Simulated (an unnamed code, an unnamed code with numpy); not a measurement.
# MoS2: band edges, effective masses and transport, part 2 of 2

Aim: where do the bands of MoS2 have their extrema, how heavy are electrons and holes, and what Seebeck coefficient follows?

unnamed code; DFT PBEsol, scalar-relativistic, plane waves, PAW; PAW set soft_1.

So far. Step 5 (Bands over the whole zone): The path shows an indirect gap of 0.98 eV (valence top at Γ, conduction bottom between K and Γ). The least direct gap is 1.74 eV. Step 8 (Curvature at the band edges): The refined gap is 0.969 eV, 92 meV under the value on the ground-state mesh, which misses an extremum.

The database entry behind the starting cell differs from later determinations by our own check (about 0.3 % long), so it need not match the best structure at ambient conditions.

### Step 9. Boltzmann transport at constant relaxation time

Boltzmann transport with one relaxation time: doping only moves the chemical potential, and τ drops out of the Seebeck and Hall coefficients.

This step: DFT PBEsol, scalar-relativistic, plane waves, PAW; PAW set soft_1 (unnamed code with numpy post-processing).

This step gave:

```
hole density-of-states mass at 300 K     : 0.985 m_e, all valleys
electron density-of-states mass at 300 K : 2.36 m_e, all valleys; rough where light
gap used                                 : 0.9691 eV
```

Rigid bands, constant relaxation time; rows that the mesh does not resolve are left out; y agrees with x. Transport, by row, the first 40 of 48 rows:

| T (K) | doping (cm^-3, + holes) | mu - E_VBM (eV) | S x (uV/K) | S z (uV/K) | sigma/tau x (1/(Ω m s)) | sigma/tau z (1/(Ω m s)) | kappa_e/tau x (W/(m K s)) | kappa_e/tau z (W/(m K s)) | S² sigma/tau x (W/(m K² s)) | S² sigma/tau z (W/(m K² s)) | R_H, B along z (cm³/C) | Lorenz number (1e-8 V²/K²) | conductivity mass (m_e) | minority/majority carriers | mean S with tau ~ 1/DOS (uV/K) |
| --- | --- | --- | --- | --- | --- | --- | --- | --- | --- | --- | --- | --- | --- | --- | --- |
| 300 | -1.00e21 | 1.128 | -61.3 | -66.1 | 3.66e19 | 5.60e19 | 2.64e14 | 3.71e14 | 1.38e11 | 2.45e11 | -0.00606 | 2.32 | 0.655 | 2.70e-21 | -29.3 |
| 300 | -3.00e20 | 1.032 | -119.8 | -137.8 | 1.21e19 | 1.56e19 | 7.36e13 | 9.67e13 | 1.74e11 | 2.96e11 | -0.0204 | 2.04 | 0.637 | 3.70e-19 | -95 |
| 300 | -1.00e20 | 0.9824 | -199.3 | -222.4 | 4.16e18 | 4.82e18 | 2.31e13 | 2.87e13 | 1.65e11 | 2.38e11 | -0.0614 | 1.9 | 0.643 | 7.70e-18 | -172.4 |
| 300 | -3.00e19 | 0.9437 | -297.6 | -322.8 | 1.26e18 | 1.39e18 | 6.70e12 | 8.14e12 | 1.12e11 | 1.45e11 | -0.205 | 1.83 | 0.647 | 1.10e-16 | -269 |
| 300 | -1.00e19 | 0.9131 | -390.7 | -416.6 | 4.23e17 | 4.58e17 | 2.21e12 | 2.66e12 | 6.46e10 | 7.96e10 | -0.614 | 1.81 | 0.648 | 1.10e-15 | -361.5 |
| 300 | -3.00e18 | 0.8812 | -493.9 | -520.1 | 1.27e17 | 1.37e17 | 6.60e11 | 7.94e11 | 3.10e10 | 3.70e10 | -2.05 | 1.8 | 0.648 | 1.30e-14 | -464.5 |
| 300 | -1.00e18 | 0.8526 | -588.4 | -614.7 | 4.24e16 | 4.56e16 | 2.20e11 | 2.64e11 | 1.47e10 | 1.72e10 | -6.14 | 1.8 | 0.649 | 1.20e-13 | -558.9 |
| 300 | -1.00e17 | 0.793 | -786.8 | -813 | 4.24e15 | 4.56e15 | 2.20e10 | 2.64e10 | 2.62e9 | 3.01e9 | -61.4 | 1.8 | 0.649 | 1.20e-11 | -757.2 |
| 300 | 1.00e17 | 0.1422 | 670.7 | 694.1 | 3.37e15 | 3.66e15 | 1.76e10 | 1.95e10 | 1.52e9 | 1.76e9 | 62.5 | 1.75 | 0.813 | 1.20e-11 | 649.9 |
| 300 | 1.00e18 | 0.0823 | 472.5 | 495.6 | 3.37e16 | 3.67e16 | 1.76e11 | 1.95e11 | 7.52e9 | 9.02e9 | 6.25 | 1.75 | 0.812 | 1.20e-13 | 451.7 |
| 300 | 3.00e18 | 0.053 | 378.3 | 401 | 1.01e17 | 1.11e17 | 5.32e11 | 5.91e11 | 1.45e10 | 1.78e10 | 2.09 | 1.76 | 0.81 | 1.20e-14 | 357.6 |
| 300 | 1.00e19 | 0.0188 | 276.2 | 297.3 | 3.37e17 | 3.78e17 | 1.81e12 | 2.03e12 | 2.57e10 | 3.34e10 | 0.626 | 1.79 | 0.803 | 9.90e-16 | 255.8 |
| 300 | 3.00e19 | -0.0186 | 186.8 | 203.5 | 1.01e18 | 1.20e18 | 5.72e12 | 6.56e12 | 3.53e10 | 4.96e10 | 0.209 | 1.86 | 0.788 | 7.70e-17 | 166.7 |
| 300 | 1.00e20 | -0.0815 | 101.8 | 107.1 | 3.38e18 | 4.42e18 | 2.13e13 | 2.58e13 | 3.50e10 | 5.07e10 | 0.0626 | 2.04 | 0.757 | 2.00e-18 | 81.2 |
| 300 | 3.00e20 | -0.1932 | 51.5 | 36 | 1.00e19 | 1.26e19 | 7.10e13 | 7.92e13 | 2.67e10 | 1.64e10 | 0.021 | 2.25 | 0.775 | 9.00e-21 | 22.5 |
| 300 | 1.00e21 | -0.4007 | 29.9 | 40.4 | 3.06e19 | 2.64e19 | 2.21e14 | 1.99e14 | 2.74e10 | 4.29e10 | 0.00642 | 2.44 | 0.966 | 8.80e-25 | 22.3 |
| 600 | -1.00e21 | 1.108 | -124.9 | -120.5 | 3.52e19 | 5.10e19 | 4.71e14 | 5.91e14 | 5.49e11 | 7.41e11 | -0.00607 | 2.11 | 0.697 | 3.00e-11 | -62.8 |
| 600 | -3.00e20 | 1.001 | -200.7 | -209.7 | 1.13e19 | 1.56e19 | 1.39e14 | 1.70e14 | 4.56e11 | 6.85e11 | -0.0204 | 1.96 | 0.664 | 7.90e-10 | -151.6 |
| 600 | -1.00e20 | 0.9295 | -287.1 | -300.7 | 3.86e18 | 5.11e18 | 4.52e13 | 5.49e13 | 3.19e11 | 4.62e11 | -0.0614 | 1.89 | 0.658 | 9.50e-9 | -240.9 |
| 600 | -3.00e19 | 0.862 | -388 | -403.2 | 1.17e18 | 1.52e18 | 1.34e13 | 1.62e13 | 1.76e11 | 2.47e11 | -0.205 | 1.86 | 0.657 | 1.20e-7 | -342.6 |
| 600 | -1.00e19 | 0.8037 | -481.9 | -497.6 | 3.91e17 | 5.06e17 | 4.45e12 | 5.38e12 | 9.07e10 | 1.25e11 | -0.615 | 1.85 | 0.657 | 1.10e-6 | -436.7 |
| 600 | -3.00e18 | 0.7409 | -585.3 | -601.2 | 1.17e17 | 1.52e17 | 1.34e12 | 1.62e12 | 4.02e10 | 5.48e10 | -2.05 | 1.85 | 0.657 | 1.20e-5 | -540.1 |
| 600 | -1.00e18 | 0.684 | -679.7 | -695.7 | 3.91e16 | 5.05e16 | 4.54e11 | 5.48e11 | 1.81e10 | 2.44e10 | -6.14 | 1.88 | 0.657 | 1.10e-4 | -634 |
| 600 | -1.00e17 | 0.5654 | -858.9 | -875.8 | 3.99e15 | 5.15e15 | 1.34e11 | 1.64e11 | 2.94e9 | 3.95e9 | -59.2 | 5.48 | 0.651 | 0.011 | -757.9 |
| 600 | 1.00e17 | 0.3309 | 728.3 | 728.4 | 3.44e15 | 4.18e15 | 1.41e11 | 1.73e11 | 1.82e9 | 2.22e9 | 59.6 | 6.85 | 0.773 | 0.011 | 712.3 |
| 600 | 1.00e18 | 0.2121 | 555.6 | 557.3 | 3.36e16 | 4.08e16 | 3.81e11 | 3.85e11 | 1.04e10 | 1.27e10 | 6.27 | 1.77 | 0.783 | 1.10e-4 | 520.4 |
| 600 | 3.00e18 | 0.1546 | 461.4 | 462.9 | 1.01e17 | 1.23e17 | 1.12e12 | 1.12e12 | 2.14e10 | 2.63e10 | 2.09 | 1.73 | 0.782 | 1.20e-5 | 426 |
| 600 | 1.00e19 | 0.09 | 358.5 | 359.1 | 3.36e17 | 4.10e17 | 3.75e12 | 3.76e12 | 4.32e10 | 5.29e10 | 0.627 | 1.73 | 0.781 | 1.00e-6 | 322.8 |
| 600 | 3.00e19 | 0.0263 | 266.2 | 264.3 | 1.01e18 | 1.24e18 | 1.15e13 | 1.16e13 | 7.14e10 | 8.69e10 | 0.209 | 1.77 | 0.779 | 1.00e-7 | 229.6 |
| 600 | 1.00e20 | -0.0598 | 171.3 | 161.7 | 3.35e18 | 4.19e18 | 4.08e13 | 4.14e13 | 9.83e10 | 1.09e11 | 0.0628 | 1.88 | 0.777 | 5.70e-9 | 131 |
| 600 | 3.00e20 | -0.18 | 102.5 | 78.8 | 9.88e18 | 1.13e19 | 1.35e14 | 1.40e14 | 1.04e11 | 7.02e10 | 0.0211 | 2.2 | 0.817 | 1.80e-10 | 50.8 |
| 600 | 1.00e21 | -0.3932 | 62.6 | 69.7 | 3.06e19 | 2.77e19 | 4.60e14 | 4.38e14 | 1.20e11 | 1.34e11 | 0.00641 | 2.55 | 0.952 | 9.00e-13 | 25.6 |
| 900 | -1.00e21 | 1.073 | -171.2 | -163.4 | 3.26e19 | 4.52e19 | 5.55e14 | 6.99e14 | 9.55e11 | 1.21e12 | -0.0061 | 1.82 | 0.766 | 1.10e-7 | -98.1 |
| 900 | -3.00e20 | 0.9476 | -258.6 | -257.6 | 1.04e19 | 1.43e19 | 1.75e14 | 2.13e14 | 6.94e11 | 9.47e11 | -0.0205 | 1.79 | 0.724 | 1.80e-6 | -192.1 |
| 900 | -1.00e20 | 0.8522 | -348.1 | -349.7 | 3.53e18 | 4.80e18 | 5.90e13 | 7.07e13 | 4.27e11 | 5.86e11 | -0.0616 | 1.77 | 0.713 | 1.80e-5 | -283.9 |
| 900 | -3.00e19 | 0.7552 | -449.7 | -452.3 | 1.07e18 | 1.44e18 | 1.81e13 | 2.16e13 | 2.16e11 | 2.95e11 | -0.205 | 1.8 | 0.71 | 2.10e-4 | -385.4 |
| 900 | -1.00e19 | 0.669 | -541.3 | -544.5 | 3.57e17 | 4.82e17 | 7.21e12 | 8.56e12 | 1.05e11 | 1.43e11 | -0.613 | 2.13 | 0.708 | 0.0019 | -469.7 |
| 900 | -3.00e18 | 0.5767 | -617.6 | -624.2 | 1.11e17 | 1.50e17 | 6.01e12 | 7.05e12 | 4.24e10 | 5.83e10 | -1.9 | 5.69 | 0.696 | 0.021 | -471.6 |
| 900 | -1.00e18 | 0.5018 | -553.4 | -576.9 | 4.71e16 | 6.26e16 | 1.06e13 | 1.26e13 | 1.44e10 | 2.08e10 | -3.6 | 23.9 | - | 0.14 | -146.1 |
| 900 | -1.00e17 | 0.4351 | -166.2 | -221 | 3.07e16 | 3.92e16 | 1.56e13 | 1.92e13 | 8.47e8 | 1.91e9 | -1.22 | 55.7 | - | 0.8 | 323.6 |

Mean of the diagonal. Seebeck coefficient against p-type doping:

| p-type doping (cm^-3) | 300 K (μV/K) | 600 K (μV/K) | 900 K (μV/K) |
| --- | --- | --- | --- |
| 1.0e17 | 678 | 728 | -36.8 |
| 1.0e18 | 480 | 556 | 388 |
| 3.0e18 | 386 | 462 | 478 |
| 1.0e19 | 283 | 359 | 407 |
| 3.0e19 | 192 | 266 | 317 |
| 1.0e20 | 104 | 168 | 218 |
| 3.0e20 | 46.4 | 94.6 | 142 |
| 1.0e21 | 33.4 | 65 | 96.8 |

The density of states has structure finer than the step of the table below, so its rows give means over 0.1 eV, whole bins alone (the curve runs from -1.5 to 2.46 eV). Peaks (eV: height): -1.42: 10.8, 1.80: 13.9, 2.20: 13.3.

The density of states by energy, zero at the valence-band maximum; means over each step:

| energy (eV) | density of states (states/eV/cell) |
| --- | --- |
| -1.4 | 7.94 |
| -1.3 | 6.15 |
| -1.2 | 5.41 |
| -1.1 | 4.72 |
| -1.0 | 4.05 |
| -0.9 | 2.99 |
| -0.8 | 2.21 |
| -0.7 | 1.66 |
| -0.6 | 0.980 |
| -0.5 | 0.549 |
| -0.4 | 0.475 |
| -0.3 | 0.378 |
| -0.2 | 0.232 |
| -0.1 | 0.170 |
| 0.0 | 0.0539 |
| 0.1 | 0 |
| 0.2 | 0 |
| 0.3 | 0 |
| 0.4 | 0 |
| 0.5 | 0 |
| 0.6 | 0 |
| 0.7 | 0 |
| 0.8 | 0 |
| 0.9 | 2.5e-4 |
| 1.0 | 0.384 |
| 1.1 | 0.864 |
| 1.2 | 1.56 |
| 1.3 | 2.84 |
| 1.4 | 3.86 |
| 1.5 | 4.31 |
| 1.6 | 5.00 |
| 1.7 | 6.99 |
| 1.8 | 10.2 |
| 1.9 | 7.57 |
| 2.0 | 7.14 |
| 2.1 | 7.96 |
| 2.2 | 12.4 |
| 2.3 | 9.63 |
| 2.4 | 7.46 |

The hot, lightly doped rows show conduction by both carriers. Its onset is set by the gap, which a semilocal level does not get right.

Settings: bands on 18×18×4 points, 761 star functions (5 a point), sums on 120×120×24; no shift of the gap.

The thermal density-of-states mass of electrons, 2.4 mₑ, differs from 2.0 mₑ from the curvature and the valley count: higher valleys or non-parabolic bands add states within kT.

### Step 10. Summary of results

| Item | Value |
| --- | --- |
| gap | 0.969 eV, indirect |
| valence-band maximum | Γ |
| conduction-band minimum | Γ–K at 0.53 |
| electron masses (mₑ) | 0.543, 0.545, 0.748 |
| electron valleys | 6 |
| hole masses (mₑ) | 0.836, 0.836, 0.842 |
| Seebeck coefficient at 300 K, n-type 1e19 cm⁻³ (x, y, z) | -391, -391, -417 µV/K |
| Seebeck coefficient at 300 K, p-type 1e19 cm⁻³ (x, y, z) | 276, 276, 297 µV/K |

MoS2 has an indirect gap of 0.97 eV at this level, from Γ to Γ–K at 0.53, with conductivity masses of 0.60 mₑ (from the curvature) for electrons and 0.84 mₑ for holes. A second conduction valley lies only 0.238 eV higher and fills at high doping or temperature. At 1e20 cm⁻³ and 300 K the power factor over τ is larger for electrons, by a factor of 4.7; equal relaxation times are assumed, which favours heavy bands. At low doping and high temperature, carriers excited across this gap cut the Seebeck coefficient and raise the Lorenz number. Between 1e17 and 1e18 cm⁻³ the Seebeck coefficient of holes falls by 198 µV/K, the (k/e) ln 10 = 198 µV/K a decade of a non-degenerate gas. The order of the valleys is fragile: by their volume potentials in PBEsol the K valley drops below the Γ–K at 0.53 valley at a volume change of about +3.4 %. Semilocal functionals usually give gaps that are too small, and light masses that are too light along with them. Spin–orbit coupling is left out, which can shift and split bands of the heavier elements. The PAW files were made for PBE, whichever functional acts on the valence electrons. If the crystal is layered, the relaxed spacing and all that follows from it lack the dispersion forces that bind the layers.

Wall times in the study that this comes from, which may hold more runs than are used here (unnamed code, PBEsol, MoS2, 6 atoms, cutoff 420 eV), all on 4 threads of Arm Neoverse V1, shared host:

| run | k-mesh | dense mesh | runs | wall time |
| --- | --- | --- | --- | --- |
| SCF | 6×6×2 | – | 1 | 0.98 s |
| cell relaxation | 9×9×2 | – | 2 | 3.3 to 9.9 s each |
| SCF, dense-mesh levels and bands, from a saved state | 9×9×2 | 18×18×4 | 1 | 6.7 s |
| SCF and states at listed k-points, from a saved state | 9×9×2 | – | 3 | 2.1 to 9.2 s each |

Each time is that of one step. Some steps read the files of earlier runs, which need not all be listed here.

[Launcher and loader lines and one remark on files are left out of these logs.]

[Logs are printed without paths, hosts, clocks, repeated set-up lines and the standing remarks that a program may print on its own settings, such as how far it seeks lower states.]

[Hosts, paths, dates, database ids (printed as entryN), source tags and the programs' standing remarks are cut or masked in the printed files.]
